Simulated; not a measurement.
An input for the program (ZrO2 (P2_1/c)):

```yaml
crystal:
  lattice:
    - [5.1487, 0.0, 0.0]
    - [0.0, 5.2023, 0.0]
    - [-0.8477618041, 0.0, 5.2551587544]
  atoms:
    - { symbol: Zr, position: [0.2762, 0.0397, 0.209] }
    - { symbol: Zr, position: [0.7238, 0.5397, 0.291] }
    - { symbol: Zr, position: [0.7238, 0.9603, 0.791] }
    - { symbol: Zr, position: [0.2762, 0.4603, 0.709] }
    - { symbol: O, position: [0.449, 0.7559, 0.4792] }
    - { symbol: O, position: [0.551, 0.2559, 0.0208] }
    - { symbol: O, position: [0.551, 0.2441, 0.5208] }
    - { symbol: O, position: [0.449, 0.7441, 0.9792] }
    - { symbol: O, position: [0.0694, 0.3315, 0.3463] }
    - { symbol: O, position: [0.9306, 0.8315, 0.1537] }
    - { symbol: O, position: [0.9306, 0.6685, 0.6537] }
    - { symbol: O, position: [0.0694, 0.1685, 0.8463] }
kpoints:
  mp_grid: { grid: [8, 8, 8] }
  band_path:
    path:
      - [0.0, 0.0, 0.0]
      - [0.0, 0.5, 0.0]
      - [0.0, 0.5, 0.5]
      - [0.0, 0.0, 0.5]
      - [-0.5, 0.0, 0.5]
      - [-0.5, 0.5, 0.5]
      - [-0.5, 0.5, 0.0]
      - [-0.5, 0.0, 0.0]
    npoints: 1
hamiltonian:
  xc: r2scan
scf:
  occupations: { method: fixed }
  n_extra_bands: 8
output:
  eigenvalues: true
  forces: true
  stress: true
  write_density: true
  write_potential: true
  elf: true
  volumetric_format: npy
```

```sh
dft run input.yaml --threads 3 --pin off --max-ram 92160MiB --backend cuda --events-out ev --progress --plain --runs-dir out --devices 1 --max-vram 13GiB
```

Estimate wall time and host memory on 1 × NVIDIA H100 80GB HBM3 (shared by 6 runs) with 3 threads of AMD EPYC 7R13 (Zen 3), shared host.

It took 22 s; on shared hardware allow 11 s to 45 s. Peak host memory was 1.7 GiB. The sizes that set the cost: 3617 plane waves a state, 170 irreducible k points and 8 SCF cycles.

[Paths, hosts, dates, memory and timing lines, banners, echoed tables and standing remarks are left out of the program output.]

[Logs are printed without paths, hosts, clocks, repeated set-up lines and the standing remarks that a program may print on its own settings, such as how far it seeks lower states.]

[Runs of the session that timed out or met a known fault of the program may be left out.]

[Cells called generated may have been cut or substituted from an entry of the Crystallography Open Database or the Materials Project.]

[Hosts, paths, dates, database ids (printed as entryN), source tags and the programs' standing remarks are cut or masked in the printed files.]
